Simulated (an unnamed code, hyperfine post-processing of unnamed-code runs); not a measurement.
# From spin density to shift: 31P in LiMnPO4

A spin-polarised calculation (DFT, r2SCAN, plane-wave PAW, default files (PAW set soft_2), collinear spin, scalar-relativistic; the unnamed code) with all Mn moments parallel (S = 2.5 each) puts a spin density ρ↑ − ρ↓ of 0.4794 e/Å³, counted along the moments, at one P nucleus (4 Mn through links of 112 to 118° (3) and 166° (1)). Take g = 2, spin-only moments and Θ = 0 K (a pure Curie law); γ/2π of 31P is 17.2515 MHz/T.

**Task.** Find the contact field, the hyperfine constant and the contact shift at 298 K and 290 K, supposing that the crystal is a paramagnet with these local moments at both.

1. A spin density ρ_s carries a moment density μB ρ_s, and the contact field is B_c = (2μ₀/3) μB ρ_s. For 1 e/Å³ that is 7.769 T, so B_c = 3.724 T.

2. With H = A S·I summed over the ions, A = γB_c/(2πS) = 17.2515 × 3.724 / 2.5 = 25.7 MHz.

3. In a field B0 the paramagnet reaches only a fraction of saturation, M/M_sat = g μB (S + 1) B0 / [3 k_B (T − Θ)]. At 298 K this is 5.2595e-03 per tesla, or 4.94 % at 9.4 T.

4. The shift is that fraction of B_c over B0, so B0 drops out: δ = 3.724 × 5.2595e-03 × 10⁶ = 19600 ppm at 298 K.

5. At 290 K it scales by (298 − Θ)/(290 − Θ) = 1.028, to 20100 ppm.

6. The sign says that the spin at the nucleus is parallel to the Mn moments, as where half-filled orbitals delocalise onto the site. Over this level and the 2 others of the session's ladder with the same moment and an open gap (any hybrids aside), the field runs from 3.19 to 3.72 T. Spin flips in this cell gave a rough Θ of -48 K, not relied on, which would scale the first shift by 0.86. Orbital and pseudocontact parts are not included.

Run time: 3.2 min on 4 threads of Arm Neoverse V1, shared host (unnamed code, SCF and fields at the nuclei, r2SCAN, spin-polarised, LiMnPO4, 28 atoms, k-mesh 3×4×3, cutoff 500 eV).

[Hosts, paths, dates, database ids (printed as entryN), source tags and the programs' standing remarks are cut or masked in the printed files.]
